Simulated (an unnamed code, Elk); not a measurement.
# TiS (model structure) sheet: optical absorption

Aim: how much light one layer of TiS (model structure) absorbs, and at which energies. The structure is a model built here, which may or may not match a known phase. The cell is first relaxed with the unnamed code.

Main program and level: Elk 11.2.3 (patched build); DFT, LDA, all-electron APW+lo, Dirac cores, scalar-relativistic bands, independent-particle optical response without local fields.

### 1. The starting structure

The cell holds 4 atoms: 2 Ti and 2 S. Its edges and angles: a = 4.670 Å, b = 4.296 Å, c = 30.104 Å, α = 90.0°, β = 90.0°, γ = 90.0°. All Sn replaced by Ti in a single layer of SnS. Vacuum lies along c. The height across the vacuum is the one that the program set for its solve, not the one typed.

### 2. Relaxation

Spectra hang on bond lengths, so the cell is first brought to its minimum.

This step: DFT, LDA, plane-wave PAW, default files, scalar-relativistic, relaxation (unnamed code).

File input.yaml:

```yaml
crystal:
  lattice:
    - [4.66970738, 0.0, 0.0]
    - [0.0, 4.2958291, 0.0]
    - [0.0, 0.0, 18.92544]
  atoms:
    - { symbol: Ti, position: [0.0, 0.0, 0.58327526] }
    - { symbol: Ti, position: [0.5, 0.5, 0.41672474] }
    - { symbol: S, position: [0.0991, 0.0, 0.43572629] }
    - { symbol: S, position: [0.5991, 0.5, 0.56427371] }
  periodic: [true, true, false]
kpoints:
  mp_grid: { grid: [5, 5, 1] }
scf:
  occupations: { method: fermi_dirac, width: 0.05 }
hamiltonian:
  xc: lda
output:
  forces: true
  stress: true
relax:
  f_tol: 0.02
  max_steps: 50
  cell: {}
```

Started as:

```sh
$ dft run input.yaml --threads 2 --pin off --max-ram 5120MiB --backend cpu --events-out ev --progress --plain --runs-dir out
```

Numbers of over 12 decimals in the logs are rounded to 6 here.

The program printed:

```text
Warning: crystal.periodic: the lattice vector that does not repeat stood 0.000° off the slab's normal, 18.925 Å along it as the deck builds it. The run solves the slab on a vector along the normal, 30.104 Å long, with every atom where it was (on the deck's vector they left 15.77 Å outside them, and the widest stretch free of ions among them is 2.43 Å). A fractional position that the run reports is one of the run's ce [...]
crystal.periodic: the lattice vector that does not repeat stood 0.000° off the slab's normal, 18.925 Å along it as the deck builds it. The run solves the slab on a vector along the normal, 30.104 Å long, with every atom where it was (on the deck's vector they left 15.77 Å outside them, and the widest stretch free of ions among them is 2.43 Å). A fractional position that the run reports is one of the run's cell, which [...]
band count auto-derived: 23, from the close of a first SCF at 22 (N_el = 36.0; filled up to band 18; 22 by the electrons, moments and atoms)
Engine: dft, aarch64-unknown-linux-gnu
Pseudopotentials: kind: paw
Pseudopotential: Ti, paw, valence charge 12, recommended cutoff 420 eV (normal), Ti.paw
Pseudopotential: S, paw, valence charge 6, recommended cutoff 420 eV (normal), S.paw
Functional definition: SPW92
  exchange = slater_x
  correlation = pw_c
Crystal: 4 atoms, lattice volume = 603.896 Å³
Basis set: ecut = 420 eV, 11817 PW (Γ)
Bands: 22, of which v1, the nominal top of the filled ones, is band 18 counted from 1 (17 counted from 0)
Symmetry: 4 space group operations
Space group: Pmn21 (ITA 31), of the structure as read, at distance tolerance 8.5e-5 Å
k-points: 9 of 25 (time reversal used)
Non-local potential: Ti, projectors of the file, l = 0: 3, l = 1: 2, l = 2: 3, l = 3: 1
Non-local potential: S, projectors of the file, l = 0: 2, l = 1: 2, l = 2: 2
PAW form: soft (Blöchl's): semilocal exchange-correlation on the pseudo side does not see the compensation charge
PAW frozen core: Ti, regenerated for the run's functional, and the local potential with it (the file was generated under x = pbe(κ = 0.804, μ = 0.219515), c = pbe(β = 0.066725))
PAW frozen core: S, regenerated for the run's functional, and the local potential with it (the file was generated under x = pbe(κ = 0.804, μ = 0.219515), c = pbe(β = 0.066725))
PAW one-centre angular grid: Ti, 590 points (default); XC on 64 Gauss nodes
PAW one-centre angular grid: S, 110 points (default); XC on 64 Gauss nodes
Initial density: superposition of atomic densities (neutral atoms: chi_scale 0, normalization atom), corrected by the library's trained network
Initial wavefunctions: pseudopotential atomic-orbital guess
Functional: x = slater, c = lda
SCF iter   1: F=—  HF=-6635.460715 eV  |F-HF|=—  |Δ(HF+E_count)|=         —  Δρ=3.53e-3  dr2=6.45e-2  ethr=1.77e-3  ⟨swp⟩=7.7  Hψ=1056  notcnv=0
preconditioner: auto → LDOS  [metal: Δε(μ)=0.029 eV  Ē_g=4.497 eV  σ=0.050 eV  W_gap=0.14  n_scr=56 (ndim 8)  ℏωp=6.8 eV  f_vac=0.744  D(μ)=19.56/eV (n_scr^D=150)  β→1.0]
SCF iter   2: F=—  HF=-6635.461201 eV  |F-HF|=—  |Δ(HF+E_count)|=   4.86e-4  Δρ=4.43e-3  dr2=6.56e-2  ethr=1.79e-4  ⟨swp⟩=3.0  Hψ=560  notcnv=0
SCF iter   3: F=—  HF=-6635.453286 eV  |F-HF|=—  |Δ(HF+E_count)|=   7.91e-3  Δρ=3.24e-3  dr2=3.03e-2  ethr=1.79e-4  ⟨swp⟩=2.3  Hψ=339  notcnv=0
SCF iter   4: F=—  HF=-6635.447831 eV  |F-HF|=—  |Δ(HF+E_count)|=   5.46e-3  Δρ=9.09e-4  dr2=3.19e-3  ethr=8.43e-5  ⟨swp⟩=2.0  Hψ=226  notcnv=0
SCF iter   5: F=—  HF=-6635.447367 eV  |F-HF|=—  |Δ(HF+E_count)|=   4.63e-4  Δρ=4.33e-4  dr2=1.03e-3  ethr=8.86e-6  ⟨swp⟩=2.3  Hψ=267  notcnv=0
SCF iter   6: F=—  HF=-6635.447243 eV  |F-HF|=—  |Δ(HF+E_count)|=   1.24e-4  Δρ=1.82e-4  dr2=3.01e-4  ethr=2.86e-6  ⟨swp⟩=2.6  Hψ=301  notcnv=0
SCF iter   7: F=—  HF=-6635.447234 eV  |F-HF|=—  |Δ(HF+E_count)|=   9.63e-6  Δρ=9.68e-5  dr2=5.17e-5  ethr=8.37e-7  ⟨swp⟩=2.4  Hψ=304  notcnv=0
SCF iter   8: F=—  HF=-6635.447289 eV  |F-HF|=—  |Δ(HF+E_count)|=   5.53e-5  Δρ=3.34e-5  dr2=1.17e-5  ethr=1.44e-7  ⟨swp⟩=2.3  Hψ=310  notcnv=0
SCF iter   9: F=—  HF=-6635.447293 eV  |F-HF|=—  |Δ(HF+E_count)|=   4.13e-6  Δρ=1.51e-5  dr2=2.13e-6  ethr=3.24e-8  ⟨swp⟩=2.3  Hψ=292  notcnv=0
SCF iter  10: F=—  HF=-6635.447293 eV  |F-HF|=—  |Δ(HF+E_count)|=   3.68e-7  Δρ=4.07e-6  dr2=1.85e-7  ethr=5.92e-9  ⟨swp⟩=2.3  Hψ=319  notcnv=0
SCF iter  11: F=-6635.447293 eV  HF=-6635.447293 eV  |F-HF|=6.73e-8  |Δ(HF+E_count)|=   1.37e-7  Δρ=1.73e-6  dr2=2.18e-8  ethr=2.78e-10  ⟨swp⟩=6.1  Hψ=869  notcnv=0
SCF 1, on 22 bands, converged in 11 iterations: F = -6635.447293 eV; the run's SCF on all bands comes behind
  greatest PAW one-centre occupation: 0.999 electrons in one spin orbital (limit 2), on the Ti atom at site 1 (counted from 0), in its partial waves of l = 0
Bands: 23, of which v1, the nominal top of the filled ones, is band 18 counted from 1 (17 counted from 0)
Initial density: handed on by an earlier stage of this run
iter 1 solved again at ethr=4.25e-6 eV; its pass at ethr=3.10e-3 eV (dr2=1.53e-3 eV) is discarded
SCF iter   1: F=—  HF=-6635.447317 eV  |F-HF|=—  |Δ(HF+E_count)|=         —  Δρ=1.00e-5  dr2=3.86e-7  ethr=4.25e-6  ⟨swp⟩=4.0  Hψ=3367  notcnv=0
automatic band count: the SCF goes on with 28 bands, as 23 were too few: the levels above may hold too much charge
eigensolver tolerance schedule: the retry pair's looser diagonalisation over-reported the residual by 3957.32 of it (diagonalisation noise at an unbounded share of the residual, at the tolerance the schedule requests for it); recorded, not acted on — ethr = c·dr2/N_el stays at c = 1.0e-1
preconditioner: auto → LDOS  [metal: Δε(μ)=0.024 eV  Ē_g=4.998 eV  σ=0.050 eV  W_gap=0.12  n_scr=56 (ndim 8)  ℏωp=6.8 eV  f_vac=0.742  D(μ)=20.37/eV (n_scr^D=158)  β→1.0]
SCF iter   2: F=—  HF=-6635.447376 eV  |F-HF|=—  |Δ(HF+E_count)|=   5.92e-5  Δρ=1.97e-5  dr2=1.05e-6  ethr=1.07e-9  ⟨swp⟩=4.1  Hψ=639  notcnv=0
SCF iter   3: F=—  HF=-6635.447376 eV  |F-HF|=—  |Δ(HF+E_count)|=   1.68e-7  Δρ=7.51e-6  dr2=1.77e-7  ethr=1.07e-9  ⟨swp⟩=2.6  Hψ=437  notcnv=0
SCF iter   4: F=-6635.447376 eV  HF=-6635.447376 eV  |F-HF|=4.08e-9  |Δ(HF+E_count)|=   2.45e-8  Δρ=1.52e-6  dr2=8.35e-9  ethr=2.78e-10  ⟨swp⟩=3.8  Hψ=848  notcnv=0
SCF 2 converged in 4 iterations: F = -6635.447376 eV  dr2 = 8.35e-9
relax step   1: F+E_penalty+E_count = -6635.44737590 eV  Δ(F+E_penalty+E_count) = +0.000e0 eV  max|allowed force component| = 2.830e0 eV/Å  Δτ_max = 0.0000 Å  P = -12.539 N/m  Ω = 603.896 Å³  fix = [c, alpha, beta]  reactions: c +0.000 N/m  (15 SCF iters, dr2 threshold 1.00e-7 eV, accepted)
Crystal: 4 atoms, lattice volume = 585.204 Å³
[...]
relax step  12: F+E_penalty+E_count = -6644.88986686 eV  Δ(F+E_penalty+E_count) = -8.300e-1 eV  max|allowed force component| = 1.437e0 eV/Å  Δτ_max = 0.1914 Å  P = +0.644 N/m  Ω = 318.202 Å³  energy of the carried Pulay correction = +4.359e-3 eV  fix = [c, alpha, beta]  reactions: c +0.000 N/m  (7 SCF iters, dr2 threshold 4.00e-7 eV, accepted)
relax step  13: F+E_penalty+E_count = -6644.92041890 eV  Δ(F+E_penalty+E_count) = -3.055e-2 eV  max|allowed force component| = 2.153e0 eV/Å  Δτ_max = 0.1931 Å  P = +0.251 N/m  Ω = 320.539 Å³  energy of the carried Pulay correction = +4.313e-3 eV  fix = [c, alpha, beta]  reactions: c +0.000 N/m  (7 SCF iters, dr2 threshold 4.00e-7 eV, accepted)
relax step  14: F+E_penalty+E_count = -6645.30174338 eV  Δ(F+E_penalty+E_count) = -3.813e-1 eV  max|allowed force component| = 5.947e-1 eV/Å  Δτ_max = 0.1318 Å  P = +1.449 N/m  Ω = 313.158 Å³  energy of the carried Pulay correction = +4.460e-3 eV  fix = [c, alpha, beta]  reactions: c +0.000 N/m  (7 SCF iters, dr2 threshold 4.00e-7 eV, accepted)
relax step  15: F+E_penalty+E_count = -6645.34460248 eV  Δ(F+E_penalty+E_count) = -4.286e-2 eV  max|allowed force component| = 1.076e-1 eV/Å  Δτ_max = 0.0265 Å  P = -0.020 N/m  Ω = 316.848 Å³  energy of the carried Pulay correction = +4.386e-3 eV  fix = [c, alpha, beta]  reactions: c +0.000 N/m  (6 SCF iters, dr2 threshold 4.00e-7 eV, accepted)
relax step  16: F+E_penalty+E_count = -6645.01266599 eV  Δ(F+E_penalty+E_count) = +3.319e-1 eV  max|allowed force component| = 2.088e0 eV/Å  Δτ_max = 0.1174 Å  P = +4.714 N/m  Ω = 297.313 Å³  energy of the carried Pulay correction = +4.783e-3 eV  fix = [c, alpha, beta]  (7 SCF iters, dr2 threshold 4.00e-7 eV, rejected (line search))
relax step  17: F+E_penalty+E_count = -6645.34564202 eV  Δ(F+E_penalty+E_count) = -1.040e-3 eV  max|allowed force component| = 1.727e-2 eV/Å  Δτ_max = 0.0089 Å  P = +0.075 N/m  Ω = 315.814 Å³  energy of the carried Pulay correction = +4.407e-3 eV  fix = [c, alpha, beta]  reactions: c +0.000 N/m  (10 SCF iters, accepted)
relax step  18: F+E_penalty+E_count = -6645.34568437 eV  Δ(F+E_penalty+E_count) = -4.235e-5 eV  max|allowed force component| = 9.394e-4 eV/Å  Δτ_max = 0.0012 Å  P = -0.016 N/m  Ω = 316.149 Å³  energy of the carried Pulay correction = +4.400e-3 eV  fix = [c, alpha, beta]  reactions: c +0.000 N/m  (5 SCF iters, dr2 threshold 1.45e-8 eV, accepted)
Initial wavefunctions: pseudopotential atomic-orbital guess (no wavefunctions were taken with the density)
iter 1 solved again at ethr=2.42e-7 eV; its pass at ethr=3.10e-3 eV (dr2=8.72e-5 eV) is discarded
SCF iter   1: F=—  HF=-6645.342232 eV  |F-HF|=—  |Δ(HF+E_count)|=         —  Δρ=1.28e-4  dr2=5.17e-6  ethr=2.42e-7  ⟨swp⟩=5.7  Hψ=3068  notcnv=0
preconditioner: auto → LDOS  [insulator: Δε(μ)=0.142 eV  Ē_g=8.449 eV  σ=0.050 eV  W_gap=0.59  n_scr=18 (ndim 8)  ℏωp=9.3 eV  f_vac=0.766  D(μ)=2.16/eV (n_scr^D=10)  ε∞_Penn≈2.2  β→1.0]
SCF iter   2: F=—  HF=-6645.342241 eV  |F-HF|=—  |Δ(HF+E_count)|=   9.18e-6  Δρ=2.51e-5  dr2=3.21e-6  ethr=1.44e-8  ⟨swp⟩=3.1  Hψ=458  notcnv=0
SCF iter   3: F=—  HF=-6645.342322 eV  |F-HF|=—  |Δ(HF+E_count)|=   8.08e-5  Δρ=2.21e-5  dr2=3.25e-6  ethr=8.92e-9  ⟨swp⟩=2.8  Hψ=464  notcnv=0
SCF iter   4: F=—  HF=-6645.342322 eV  |F-HF|=—  |Δ(HF+E_count)|=   2.28e-7  Δρ=2.95e-6  dr2=6.40e-8  ethr=8.92e-9  ⟨swp⟩=2.4  Hψ=353  notcnv=0
SCF iter   5: F=—  HF=-6645.342322 eV  |F-HF|=—  |Δ(HF+E_count)|=   4.07e-8  Δρ=1.15e-6  dr2=3.80e-9  ethr=1.78e-10  ⟨swp⟩=3.2  Hψ=507  notcnv=0
SCF iter   6: F=—  HF=-6645.342322 eV  |F-HF|=—  |Δ(HF+E_count)|=   1.86e-8  Δρ=2.27e-7  dr2=1.00e-10  ethr=1.06e-11  ⟨swp⟩=3.8  Hψ=546  notcnv=0
SCF iter   7: F=-6645.342322 eV  HF=-6645.342322 eV  |F-HF|=6.37e-11  |Δ(HF+E_count)|=   1.42e-9  Δρ=5.00e-8  dr2=3.40e-12  ethr=1.00e-12  ⟨swp⟩=14.6  Hψ=1763  notcnv=0
SCF 20 converged in 7 iterations: F = -6645.342322 eV  dr2 = 3.40e-12
relax step  19: F+E_penalty+E_count = -6645.34232213 eV  Δ(F+E_penalty+E_count) = +3.362e-3 eV  max|allowed force component| = 7.009e-4 eV/Å  Δτ_max = 0.0000 Å  P = -0.017 N/m  Ω = 316.149 Å³  fix = [c, alpha, beta]  reactions: c +0.000 N/m  stress off target by 2.26e-2 N/m on what of the cell is left free  SCF on the basis re-selected at this cell (its energy is not comparable with the rows above)  (7 SCF iters)
basis re-selected at this cell: Δ(F+E_penalty+E_count) = +3.362e-3 eV, ΔP = -0.001 N/m vs the last step (what re-selecting the basis moved, of the pressure what is left beyond the Pulay correction that the steps carried, after the strain that the cell walked since its last selection, with what the two solves' SCF thresholds leave and, on support functions, any second-order correction that the steps lacked; it is no measure of the basis error at this ecutwfc). The dense FFT grid was sized anew with the basis: this SCF ran on 24×24×216 points, the steps before it on 32×30×216, so part of this shift can come from that change (see relax.cell in the input reference). [rest of the remark cut]
SCF converged after 7 iterations
Free energy (F): -6645.342322 eV
Harris-Foulkes:  -6645.342322 eV  (|F-HF|=6.37e-11)
Internal energy: -6645.323953 eV  (E = F + TS)
E sigma→0 (E₀):  -6645.333138 eV
Entropy (-TS):   -0.018369 eV (-4.592 meV/atom)
Fermi energy:    -4.207154 eV
--- Per-component energies (eV) ---
  E_band       = -897.191449
  E_kinetic    = 770.802576
  E_local      = -69795.323404  (includes V_loc(G=0)·N_el)
  E_nonlocal   = 83.444210
  E_hartree    = 34412.535423
  E_xc         = -390.613318
  E_vxc        = -425.027077  (∫ρ·V_xc dr)
  E_paw        = -3136.999152  (= ΣΔE_a)
  E_vpaw       = -356.159041  (= ΣTr[D̂ρ^β])
  E_aug_tail   = 0.000218  (compensation charges beyond the density's cutoff)
  E_ewald      = 31409.871198
  E_core_change = 0.958296  (= ΣΔE_core)
  E_smearing   = -0.018369  (= −TS)
  E_closure    = 0.000000  (closes the sum)
  Σ components = -6645.342322   (vs F -6645.342322, Δ=0.00e0)
--- Forces (eV/Å), atoms counted from 1 ---
  atom   1  Ti    -0.00018797    -0.00000000    -0.00070091
  atom   2  Ti    -0.00018797    -0.00000000     0.00070091
  atom   3  S      0.00020794    -0.00000000     0.00038050
  atom   4  S      0.00020794    -0.00000000    -0.00038050
  max |Σ_I F_I| component: 3.99e-5 eV/Å
--- 2D stress c σ (N/m, compression-positive) ---
       -0.022641      -0.000000       0.000000
       -0.000000      -0.010534      -0.000000
        0.000000       0.000000       0.000000
  P = ½ c Tr σ = -0.0166 N/m
--- Band table (eV; the first three rows and the last of 9) ---
  k-point 0: bands = [... 14 lower, -7.1918, -6.7183, -6.7163, -5.0500, -4.2963, -4.1160, -4.1150, -2.9720, ... 6 higher]
  k-point 1: bands = [... 14 lower, -7.7859, -7.2440, -5.7824, -4.4975, -4.2576, -3.9443, -3.3894, -3.3005, ... 6 higher]
  k-point 2: bands = [... 14 lower, -8.3178, -8.1037, -5.2704, -4.3780, -3.8488, -3.4145, -3.1523, -2.7813, ... 6 higher]
  k-point 8: bands = [... 14 lower, -8.4176, -8.0651, -6.0561, -5.8811, -3.0228, -2.9964, -2.2089, -2.1980, ... 6 higher]
  the weakly bound empty levels are not read free of the cell's end (no_gap_told)
--- Relaxed structure (18 steps of the walk, 17 accepted, 1 SCFs on fresh bases) ---
  F+E_penalty+E_count = -6645.34232213 eV   max|allowed force component| = 7.009e-4 eV/Å   (the final SCF, on the basis selected at the relaxed cell)
  cell:  # Å, volume = 316.1487 Å³
    - [3.240881, 0.0, 0.0]
    - [0.0, 3.240432, 0.0]
    - [0.0, 0.0, 30.104084]
  atoms:
    - { symbol: Ti, position: [0.049553, 0, 0.341894] }
    - { symbol: Ti, position: [0.549553, 0.500000, 0.286773] }
    - { symbol: S, position: [0.049547, 0, 0.260596] }
    - { symbol: S, position: [0.549547, 0.500000, 0.368071] }
```

Run time: 1.9 min. Hardware: 2 threads of Arm Neoverse V2, shared host; peak memory 0.63 GiB; 3.7 min of CPU time.

With the open boundary the program solves in a cell lengthened to 30.1 Å along the normal; volumes below are of that cell.

Step by step:

```csv
step,energy less that of the first step (eV),largest force component (eV/Å),volume (Å³)
1,0.0000,2.8303,603.90
2,-1.7422,2.6828,585.20
3,-3.3732,2.0504,567.61
4,-4.6506,1.1322,546.85
5,-5.4874,0.9842,521.88
6,-5.9963,0.5390,502.65
7,-6.3754,0.2911,473.69
8,-6.6264,0.3157,440.13
9,-6.8003,0.5426,400.47
10,-7.4632,1.4495,373.87
11,-8.6125,1.4372,349.92
12,-9.4425,1.4371,318.20
13,-9.4730,2.1528,320.54
14,-9.8544,0.5947,313.16
15,-9.8972,0.1076,316.85
16,-9.5653,2.0883,297.31
17,-9.8983,0.0173,315.81
18,-9.8983,0.0009,316.15
19*,-9.8949,0.0007,316.15
```

Relaxation steps marked * repeat the geometry before them on a plane-wave basis chosen anew for their cell, so energy and pressure can jump there. Relaxation step 16 was tried and not accepted.

The run keeps the 4 symmetry operations that it works with, so distortions that break them were not tested.

```csv
cell as run,before,after,change
a (Å),4.670,3.241,-30.6 %
b (Å),4.296,3.240,-24.6 %
```

The atoms that moved most (Å, along periodic axes as changes of fractional coordinates times the final cell, across vacuum about the mean position):

```csv
atom,dx,dy,dz,length
Ti1,0.161,0.000,-0.746,0.763
Ti2,0.161,0.000,0.746,0.763
S4,-0.161,0.000,0.401,0.432
S3,-0.161,0.000,-0.401,0.432
```

The relaxation ends with a largest force component of 7.0e-4 eV/Å.

(Continued in part 2 of 2.)

[Machine, clock and banner lines and Python warnings are left out of the logs.]

[Logs are printed without paths, hosts, clocks, repeated set-up lines and the standing remarks that a program may print on its own settings, such as how far it seeks lower states.]

[Hosts, paths, dates, database ids (printed as entryN), source tags and the programs' standing remarks are cut or masked in the printed files.]
